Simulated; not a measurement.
# TiO2: deformation potentials from strained cells

What does a small strain do to the gap and valleys of TiO2? The cell was relaxed beforehand at this level; its volume lies 4.0 % under that of the starting entry.

Main program and level: unnamed code; DFT PBEsol, scalar-relativistic, plane waves, PAW; PAW set soft_1.

### 1. Set-up

It takes space group R3m (No. 160, trigonal). Conventional cell: a = 5.941 Å, b = 5.941 Å, c = 14.092 Å, α = 90.00°, β = 90.00°, γ = 120.00°. Nearest to Ti lie 4 O at 1.81 to 1.96 Å. Ti has 6 O at 1.82 to 2.10 Å nearest. Nearest to O lie 3 Ti at 1.81 to 2.10 Å. Nearest to O lie 4 Ti at 1.96 to 2.09 Å. Nearest to O lie 3 Ti at 1.95 Å. O has 2 Ti at 1.82 Å nearest. Farther neighbours and most contacts between anions are not listed.

### 2. Tighter thresholds

The runs that follow take small differences, which need a base closer to rest than an ordinary relaxation gives.

Contents of input.yaml:

```yaml
crystal:
  lattice:
    - [2.9704170982, 1.7149711112, 4.6972142785]
    - [-2.9704170982, 1.7149711112, 4.6972142785]
    - [0.0, -3.4299422225, 4.6972142785]
  atoms:
    - { symbol: Ti, position: [0.2426832949, 0.2426832949, 0.2426832949] }
    - { symbol: Ti, position: [0.0993204045, 0.6309695223, 0.6309695223] }
    - { symbol: Ti, position: [0.6309695223, 0.0993204045, 0.6309695223] }
    - { symbol: Ti, position: [0.6309695223, 0.6309695223, 0.0993204045] }
    - { symbol: O, position: [0.3663576936, 0.3663576936, 0.8689974388] }
    - { symbol: O, position: [0.3663576936, 0.8689974388, 0.3663576936] }
    - { symbol: O, position: [0.8689974388, 0.3663576936, 0.3663576936] }
    - { symbol: O, position: [0.3819600066, 0.3819600066, 0.3819600066] }
    - { symbol: O, position: [0.8650902843, 0.8650902843, 0.8650902843] }
    - { symbol: O, position: [0.4214949511, 0.874175094, 0.874175094] }
    - { symbol: O, position: [0.874175094, 0.4214949511, 0.874175094] }
    - { symbol: O, position: [0.874175094, 0.874175094, 0.4214949511] }
kpoints:
  mp_grid: { grid: [6, 6, 6] }
hamiltonian:
  xc: pbesol
  pseudopotentials: { kind: paw, paw: { folder: soft_1 }, xc_functional: pbe }
scf:
  occupations: { method: fixed }
output:
  forces: true
  stress: true
  eigenvalues: true
basis:
  ecutwfc: 600.0
relax:
  adjacent_minimum: "off"
  f_tol: 0.001
  max_steps: 60
  cell: { stress_tol: 0.01 }
```

Run with:

```bash
$ dft run input.yaml --threads 4 --pin off --max-ram 16384MiB --backend cpu --events-out ev --progress --plain --runs-dir out
```

Numbers of over 12 decimals in the logs are rounded to 6 here.

The program printed:

```text
Engine: dft, aarch64-unknown-linux-gnu
Pseudopotentials: kind: paw
Pseudopotential: Ti, paw, valence charge 12, recommended cutoff 420 eV (normal), soft_1/Ti.paw
Pseudopotential: O, paw, valence charge 6, recommended cutoff 420 eV (normal), soft_1/O.paw
Functional definition: PBEsol
  exchange = pbesol_x
  correlation = pbesol_c
Crystal: 12 atoms, lattice volume = 143.571 Å³
[...]
- { symbol: O, position: [0.366358, 0.8689974388, 0.366358] }
    - { symbol: O, position: [0.8689974388, 0.366358, 0.366358] }
    - { symbol: O, position: [0.381960, 0.381960, 0.3819600066] }
    - { symbol: O, position: [0.8650902843, 0.8650902843, 0.865090] }
    - { symbol: O, position: [0.4214949511, 0.874175, 0.874175094] }
    - { symbol: O, position: [0.874175, 0.4214949511, 0.874175094] }
    - { symbol: O, position: [0.874175, 0.874175, 0.4214949511] }
[key lines of the parts left out:]
SCF converged after 9 iterations
Free energy (F): -14397.241008 eV
Fermi energy:    6.440693 eV
P = ⅓ Tr σ = 0.0048 GPa (0.048 kbar)
```

The job ended after 38 s (4 threads of Arm Neoverse V1, shared host; peak memory 0.8 GiB).

Little changed from the start: no atom moved by 0.005 Å and no cell edge by 0.1 %.

Numbers from this step:

```
free energy                         : -14397.2410 eV
pressure                            : 0.004840 GPa
energy per atom                     : -1199.7701 eV
volume per atom                     : 11.96 Å³/atom
VBM k                               : 0, 0, -0.5
CBM k                               : 0, 0, 0
gap on the ground-state mesh        : 2.531 eV
direct gap on the ground-state mesh : 2.755 eV
```

### 3. Curvature at the band edges

The curvature is taken from levels at small steps around each extremum, in 13 directions and at two step lengths.

input.yaml: that of step 2 with these lines changed.

```diff
@@ -24,13 +24,24 @@
 scf:
-  occupations: { method: fixed }
+  occupations: { method: gaussian, width: 0.01 }
+  n_extra_bands: 18
 output:
-  forces: true
-  stress: true
   eigenvalues: true
+  eigenstates:
+    kpoints:
+      - [0.0, 0.0, 0.0]
+      - [0.003782053, -0.003782053, 0.0]
+      - [0.002183569, 0.002183569, -0.004367138]
+      - [0.005980679, 0.005980679, 0.005980679]
+      - [0.004218331, -0.001130299, -0.003088033]
+      - [0.001130299, -0.004218331, 0.003088033]
+      - [0.006903294, 0.001554664, 0.004228979]
+      - [-0.001554664, -0.006903294, -0.004228979]
+      [... 98 more points cut here ...]
 basis:
   ecutwfc: 600.0
-relax:
-  adjacent_minimum: "off"
-  f_tol: 0.001
-  max_steps: 60
-  cell: { stress_tol: 0.01 }
+checkpoint:
+  read: start.run
+  write: ck
+  compress: false
+  write_wavefunctions: false
+  write_every: 100000
```

The program printed:

```text
Warning: checkpoint.read: basis.xc_grid differs: saved 2, current 1 (points along each axis for each point of the dense box; where the key is left out runs that use forces, runs that use the stress, dielectric runs by a finite field, finite-displacement phonons, runs of phonons.displacement_patterns under a GGA or a meta-GGA, phonons by method: dfpt, dielectric runs by the response, runs on support functions, runs on [...]
[...]
--- Band table (eV; the first three rows and the last of 32) ---
  k-point 0: bands = [... 44 lower, 5.7222, 5.9360, 5.9360, 5.9963, 8.9719, 8.9719, 9.6647, 9.8404, ... 14 higher]
  k-point 1: bands = [... 44 lower, 5.6672, 5.7637, 5.9521, 6.2389, 9.0607, 9.0739, 9.6655, 9.8455, ... 14 higher]
  k-point 2: bands = [... 44 lower, 5.6042, 5.7384, 5.9767, 6.3935, 9.2139, 9.2887, 9.6104, 9.9460, ... 14 higher]
  k-point 31: bands = [... 44 lower, 5.4414, 5.4414, 5.7539, 5.7539, 9.3491, 9.3491, 9.5268, 9.9423, ... 14 higher]
[key lines of the parts left out:]
SCF converged after 2 iterations
Free energy (F): -14397.241079 eV
Fermi energy:    7.706294 eV
```

Run time: 61 s. Hardware: 4 threads; peak memory 1.2 GiB; 4 min of CPU time.

This step gave:

```
free energy                     : -14397.2411 eV
gap                             : 2.531 eV
least direct gap at the extrema : 2.820 eV
```

Principal masses from central differences at 0.008 and 0.03 1/Å; none where several bands meet, where no mass tensor could be fitted or where the gap at the point is too small for a parabola. Band extrema:

| band | point | k1 | k2 | k3 | valleys in the zone | degeneracy | E - E_VBM (eV) | direct gap there (eV) | m1 (m_e) | m2 (m_e) | m3 (m_e) | DOS mass of one valley (m_e) | conductivity mass (m_e) | non-parabolicity (1/eV) |
| --- | --- | --- | --- | --- | --- | --- | --- | --- | --- | --- | --- | --- | --- | --- |
| conduction | Γ | 0 | 0 | 0 | 1 | 2 | 2.531 | 2.976 | - | - | - | - | - | - |
| valence | L | 0 | 0 | -0.5 | 3 | 1 | 0 | 2.82 | - | - | - | - | - | - |

The refined gap is 2.531 eV, within a few meV of the value on the ground-state mesh.

### 4. Strained cell: uniform, +0.5 %

Uniform scaling of the cell gives the volume potentials and the stiffness against it.

The cell differs from the one that the last finished run ended in (a 5.816 → 5.845 Å, b 5.816 → 5.845 Å, c 5.816 → 5.845 Å).

Contents of input.yaml:

```yaml
crystal:
  lattice:
    - [2.9852691837, 1.7235459668, 4.7207003499]
    - [-2.9852691837, 1.7235459668, 4.7207003499]
    - [0.0, -3.4470919336, 4.7207003499]
  atoms:
    - { symbol: Ti, position: [0.2426832949, 0.2426832949, 0.2426832949] }
    - { symbol: Ti, position: [0.0993204045, 0.6309695223, 0.6309695223] }
    - { symbol: Ti, position: [0.6309695223, 0.0993204045, 0.6309695223] }
    - { symbol: Ti, position: [0.6309695223, 0.6309695223, 0.0993204045] }
    - { symbol: O, position: [0.3663576936, 0.3663576936, 0.8689974388] }
    - { symbol: O, position: [0.3663576936, 0.8689974388, 0.3663576936] }
    - { symbol: O, position: [0.8689974388, 0.3663576936, 0.3663576936] }
    - { symbol: O, position: [0.3819600066, 0.3819600066, 0.3819600066] }
    - { symbol: O, position: [0.8650902843, 0.8650902843, 0.8650902843] }
    - { symbol: O, position: [0.4214949511, 0.874175094, 0.874175094] }
    - { symbol: O, position: [0.874175094, 0.4214949511, 0.874175094] }
    - { symbol: O, position: [0.874175094, 0.874175094, 0.4214949511] }
kpoints:
  mp_grid: { grid: [3, 3, 3] }
hamiltonian:
  xc: pbesol
  pseudopotentials: { kind: paw, paw: { folder: soft_1 }, xc_functional: pbe }
scf:
  occupations: { method: gaussian, width: 0.01 }
  n_extra_bands: 12
output:
  forces: true
  stress: true
  eigenvalues: true
  eigenstates:
    kpoints: [[0.0, 0.0, 0.0], [0.0, 0.0, 0.5], [0.0, 0.5, 0.0], [0.5, 0.0, 0.0]]
  write_potential: true
  volumetric_format: npy
basis:
  ecutwfc: 600.0
relax:
  adjacent_minimum: "off"
  f_tol: 0.002
  max_steps: 30
```

The program printed:

```text
[...]
- { symbol: O, position: [0.364675, 0.364675, 0.870485] }
    - { symbol: O, position: [0.364675, 0.870485, 0.364675] }
    - { symbol: O, position: [0.870485, 0.364675, 0.364675] }
    - { symbol: O, position: [0.382269, 0.382269, 0.382269] }
    - { symbol: O, position: [0.864712, 0.864712, 0.864712] }
    - { symbol: O, position: [0.424069, 0.873633, 0.873633] }
    - { symbol: O, position: [0.873633, 0.424069, 0.873633] }
    - { symbol: O, position: [0.873633, 0.873633, 0.424069] }
[key lines of the parts left out:]
SCF converged after 5 iterations
Free energy (F): -14397.229524 eV
Fermi energy:    7.493347 eV
P = ⅓ Tr σ = -1.4823 GPa (-14.823 kbar)
```

The job ended after 25 s (4 threads; peak memory 0.64 GiB; 92 s of CPU time).

The steps of the relaxation:

| step | energy less that of the first step (eV) | largest force component (eV/Å) |
| --- | --- | --- |
| 1 | 0.0000 | 0.2475 |
| 2 | -0.0077 | 0.1308 |
| 3 | -0.0093 | 0.0373 |
| 4 | -0.0094 | 0.0127 |
| 5 | -0.0094 | 0.0065 |
| 6 | -0.0094 | 0.0028 |
| 7 | -0.0094 | 0.0006 |

The run keeps the 6 symmetry operations that it works with, so distortions that break them were not tested.

The atoms that moved most (Å):

| atom | dx | dy | dz | length |
| --- | --- | --- | --- | --- |
| O5 | 0.000 | -0.011 | -0.009 | 0.014 |
| O6 | -0.009 | 0.005 | -0.009 | 0.014 |
| O7 | 0.009 | 0.005 | -0.009 | 0.014 |
| O12 | 0.000 | -0.011 | 0.007 | 0.013 |
| O10 | 0.009 | 0.005 | 0.007 | 0.013 |
| O11 | -0.009 | 0.005 | 0.007 | 0.013 |
| O9 | 0.000 | 0.000 | -0.005 | 0.005 |

The relaxed structure:

```
Ti O
1.0
     2.98527    1.72355    4.72070
    -2.98527    1.72355    4.72070
     0.00000   -3.44709    4.72070
Ti O
4 8
Cartesian
  0.0000 0.0000 3.4391
  -1.5894 -0.9176 6.4275
  1.5894 -0.9176 6.4275
  0.0000 1.8353 6.4275
  0.0000 -1.7436 7.5523
  -1.5100 0.8718 7.5523
  1.5100 0.8718 7.5523
  0.0000 0.0000 5.4137
  0.0000 0.0000 12.2461
  -1.3421 -0.7748 10.2502
  1.3421 -0.7748 10.2502
  0.0000 1.5497 10.2502
```

A gap read on the k-mesh alone can miss the band edges.

From the run's Fermi level; bands 1 to 48 are filled. Levels at the listed points:

| k1 | k2 | k3 | band 46 (eV) | band 47 (eV) | band 48 (eV) | band 49 (eV) | band 50 (eV) | band 51 (eV) |
| --- | --- | --- | --- | --- | --- | --- | --- | --- |
| 0 | 0 | 0 | -1.761 | -1.761 | -1.718 | 1.297 | 1.297 | 1.982 |
| 0 | 0 | 0.5 | -1.922 | -1.695 | -1.254 | 1.57 | 1.713 | 1.911 |
| 0 | 0.5 | 0 | -1.922 | -1.695 | -1.254 | 1.57 | 1.713 | 1.911 |
| 0.5 | 0 | 0 | -1.922 | -1.695 | -1.254 | 1.57 | 1.713 | 1.911 |

The pressure is -1.48 GPa.

### 5. Strained cell: uniform, -0.5 %

The same strain reversed: the difference of the two runs gives the linear term.

The cell differs from the one that the last finished run ended in (a 5.845 → 5.787 Å, b 5.845 → 5.787 Å, c 5.845 → 5.787 Å).

input.yaml: that of step 4 with these lines changed.

```diff
@@ -2,5 +2,5 @@
   lattice:
-    - [2.9852691837, 1.7235459668, 4.7207003499]
-    - [-2.9852691837, 1.7235459668, 4.7207003499]
-    - [0.0, -3.4470919336, 4.7207003499]
+    - [2.9555650127, 1.7063962557, 4.6737282071]
+    - [-2.9555650127, 1.7063962557, 4.6737282071]
+    - [0.0, -3.4127925114, 4.6737282071]
   atoms:
```

The program printed:

```text
[...]
Crystal: 12 atoms, lattice volume = 141.428 Å³
Basis set: ecut = 600 eV, 4741 PW (Γ), exchange–correlation on 96×96×96 points (8 copies of the dense FFT grid, shifted against one another)
Bands: 60, of which v1, the nominal top of the filled ones, is band 48 counted from 1 (47 counted from 0)
Symmetry: 6 space group operations
[...]
- { symbol: O, position: [0.368146, 0.368146, 0.867431] }
    - { symbol: O, position: [0.368146, 0.867431, 0.368146] }
    - { symbol: O, position: [0.867431, 0.368146, 0.368146] }
    - { symbol: O, position: [0.381593, 0.381593, 0.381593] }
    - { symbol: O, position: [0.865446, 0.865446, 0.865446] }
    - { symbol: O, position: [0.418818, 0.874816, 0.874816] }
    - { symbol: O, position: [0.874816, 0.418818, 0.874816] }
    - { symbol: O, position: [0.874816, 0.874816, 0.418818] }
[key lines of the parts left out:]
SCF converged after 5 iterations
Free energy (F): -14397.229020 eV
Fermi energy:    7.879012 eV
P = ⅓ Tr σ = 1.5881 GPa (15.881 kbar)
```

Wall time 21 s (4 threads); peak memory 0.64 GiB.

The steps of the relaxation:

| step | energy less that of the first step (eV) | largest force component (eV/Å) |
| --- | --- | --- |
| 1 | 0.0000 | 0.2526 |
| 2 | -0.0079 | 0.1260 |
| 3 | -0.0096 | 0.0365 |
| 4 | -0.0097 | 0.0125 |
| 5 | -0.0097 | 0.0054 |
| 6 | -0.0097 | 0.0015 |

The run keeps the 6 symmetry operations that it works with, so distortions that break them were not tested.

The atoms that moved most (Å):

| atom | dx | dy | dz | length |
| --- | --- | --- | --- | --- |
| O5 | 0.000 | 0.011 | 0.009 | 0.015 |
| O6 | 0.010 | -0.006 | 0.009 | 0.015 |
| O7 | -0.010 | -0.006 | 0.009 | 0.015 |
| O11 | 0.010 | -0.006 | -0.007 | 0.013 |
| O10 | -0.010 | -0.006 | -0.007 | 0.013 |
| O12 | 0.000 | 0.011 | -0.007 | 0.013 |
| O8 | 0.000 | 0.000 | -0.005 | 0.005 |

The relaxed structure:

```
Ti O
1.0
     2.95557    1.70640    4.67373
    -2.95557    1.70640    4.67373
     0.00000   -3.41279    4.67373
Ti O
4 8
Direct
  0.24242 0.24242 0.24242
  0.09973 0.63060 0.63060
  0.63060 0.09973 0.63060
  0.63060 0.63060 0.09973
  0.36815 0.36815 0.86743
  0.36815 0.86743 0.36815
  0.86743 0.36815 0.36815
  0.38159 0.38159 0.38159
  0.86545 0.86545 0.86545
  0.41882 0.87482 0.87482
  0.87482 0.41882 0.87482
  0.87482 0.87482 0.41882
```

From the run's Fermi level; bands 1 to 48 are filled. Levels at the listed points:

| k1 | k2 | k3 | band 46 (eV) | band 47 (eV) | band 48 (eV) | band 49 (eV) | band 50 (eV) | band 51 (eV) |
| --- | --- | --- | --- | --- | --- | --- | --- | --- |
| 0 | 0 | 0 | -1.735 | -1.735 | -1.656 | 1.277 | 1.277 | 1.977 |
| 0 | 0 | 0.5 | -1.914 | -1.7 | -1.234 | 1.582 | 1.744 | 1.949 |
| 0 | 0.5 | 0 | -1.914 | -1.7 | -1.234 | 1.582 | 1.744 | 1.949 |
| 0.5 | 0 | 0 | -1.914 | -1.7 | -1.234 | 1.582 | 1.744 | 1.949 |

The pressure is 1.59 GPa.

First to last step the energy falls by 0.010 eV; the largest move, 0.015 Å, is that of O5 and 2 other atoms alike.

### 6. Strained cell: along x, +0.5 %

A stretch along x gives the potentials and stresses for that axis.

The cell differs from the one that the last finished run ended in (a 5.787 → 5.824 Å, b 5.787 → 5.824 Å, c 5.787 → 5.816 Å, γ 61.4 → 61.7°).

input.yaml: that of step 5 with these lines changed.

```diff
@@ -2,5 +2,5 @@
   lattice:
-    - [2.9555650127, 1.7063962557, 4.6737282071]
-    - [-2.9555650127, 1.7063962557, 4.6737282071]
-    - [0.0, -3.4127925114, 4.6737282071]
+    - [2.9852691837, 1.7149711112, 4.6972142785]
+    - [-2.9852691837, 1.7149711112, 4.6972142785]
+    - [0.0, -3.4299422225, 4.6972142785]
   atoms:
```

The program printed:

```text
[...]
Crystal: 12 atoms, lattice volume = 144.289 Å³
Basis set: ecut = 600 eV, 4831 PW (Γ), exchange–correlation on 96×96×96 points (8 copies of the dense FFT grid, shifted against one another)
Bands: 60, of which v1, the nominal top of the filled ones, is band 48 counted from 1 (47 counted from 0)
Symmetry: 2 space group operations
[...]
- { symbol: O, position: [0.365448, 0.365448, 0.869396] }
    - { symbol: O, position: [0.365876, 0.869585, 0.366082] }
    - { symbol: O, position: [0.869585, 0.365876, 0.366082] }
    - { symbol: O, position: [0.381915, 0.381915, 0.382348] }
    - { symbol: O, position: [0.865377, 0.865377, 0.864541] }
    - { symbol: O, position: [0.422943, 0.873022, 0.874359] }
    - { symbol: O, position: [0.873022, 0.422943, 0.874359] }
    - { symbol: O, position: [0.874115, 0.874115, 0.421766] }
[key lines of the parts left out:]
SCF converged after 6 iterations
Free energy (F): -14397.237197 eV
Fermi energy:    7.621136 eV
P = ⅓ Tr σ = -0.5818 GPa (-5.818 kbar)
```

Elapsed: 32 s, on 4 threads; peak memory 0.66 GiB.

Relaxation path:

| step | energy less that of the first step (eV) | largest force component (eV/Å) |
| --- | --- | --- |
| 1 | 0.0000 | 0.1413 |
| 2 | -0.0015 | 0.0483 |
| 3 | -0.0018 | 0.0085 |
| 4 | -0.0019 | 0.0067 |
| 5 | -0.0019 | 0.0034 |
| 6 | -0.0019 | 0.0005 |

Forces are held to the 2 operations that the run works with; a distortion that breaks them can't arise in this run.

Final coordinates:

```xyz
12
Lattice="2.9853 1.7150 4.6972 -2.9853 1.7150 4.6972 0.0000 -3.4299 4.6972" Properties=species:S:1:pos:R:3 pbc="T T T"
Ti    0.0000   -0.0012    3.4186
Ti   -1.5899   -0.9105    6.3922
Ti    1.5899   -0.9105    6.3922
Ti    0.0000    1.8243    6.4008
O     0.0000   -1.7285    7.5169
O    -1.5037    0.8631    7.5228
O     1.5037    0.8631    7.5228
O     0.0000   -0.0015    5.3838
O     0.0000    0.0029   12.1907
O    -1.3436   -0.7765   10.1945
O     1.3436   -0.7765   10.1945
O     0.0000    1.5515   10.1929
```

From the run's Fermi level; bands 1 to 48 are filled. Levels at the listed points:

| k1 | k2 | k3 | band 46 (eV) | band 47 (eV) | band 48 (eV) | band 49 (eV) | band 50 (eV) | band 51 (eV) |
| --- | --- | --- | --- | --- | --- | --- | --- | --- |
| 0 | 0 | 0 | -1.754 | -1.749 | -1.69 | 1.285 | 1.297 | 1.986 |
| 0 | 0 | 0.5 | -1.914 | -1.698 | -1.239 | 1.581 | 1.722 | 1.93 |
| 0 | 0.5 | 0 | -1.917 | -1.693 | -1.243 | 1.574 | 1.722 | 1.92 |
| 0.5 | 0 | 0 | -1.917 | -1.693 | -1.243 | 1.574 | 1.722 | 1.92 |

(Continued in part 2 of 2.)

[Launcher and loader lines and one remark on files are left out of these logs.]

[Logs are printed without paths, hosts, clocks, repeated set-up lines and the standing remarks that a program may print on its own settings, such as how far it seeks lower states.]

[Hosts, paths, dates, database ids (printed as entryN), source tags and the programs' standing remarks are cut or masked in the printed files.]
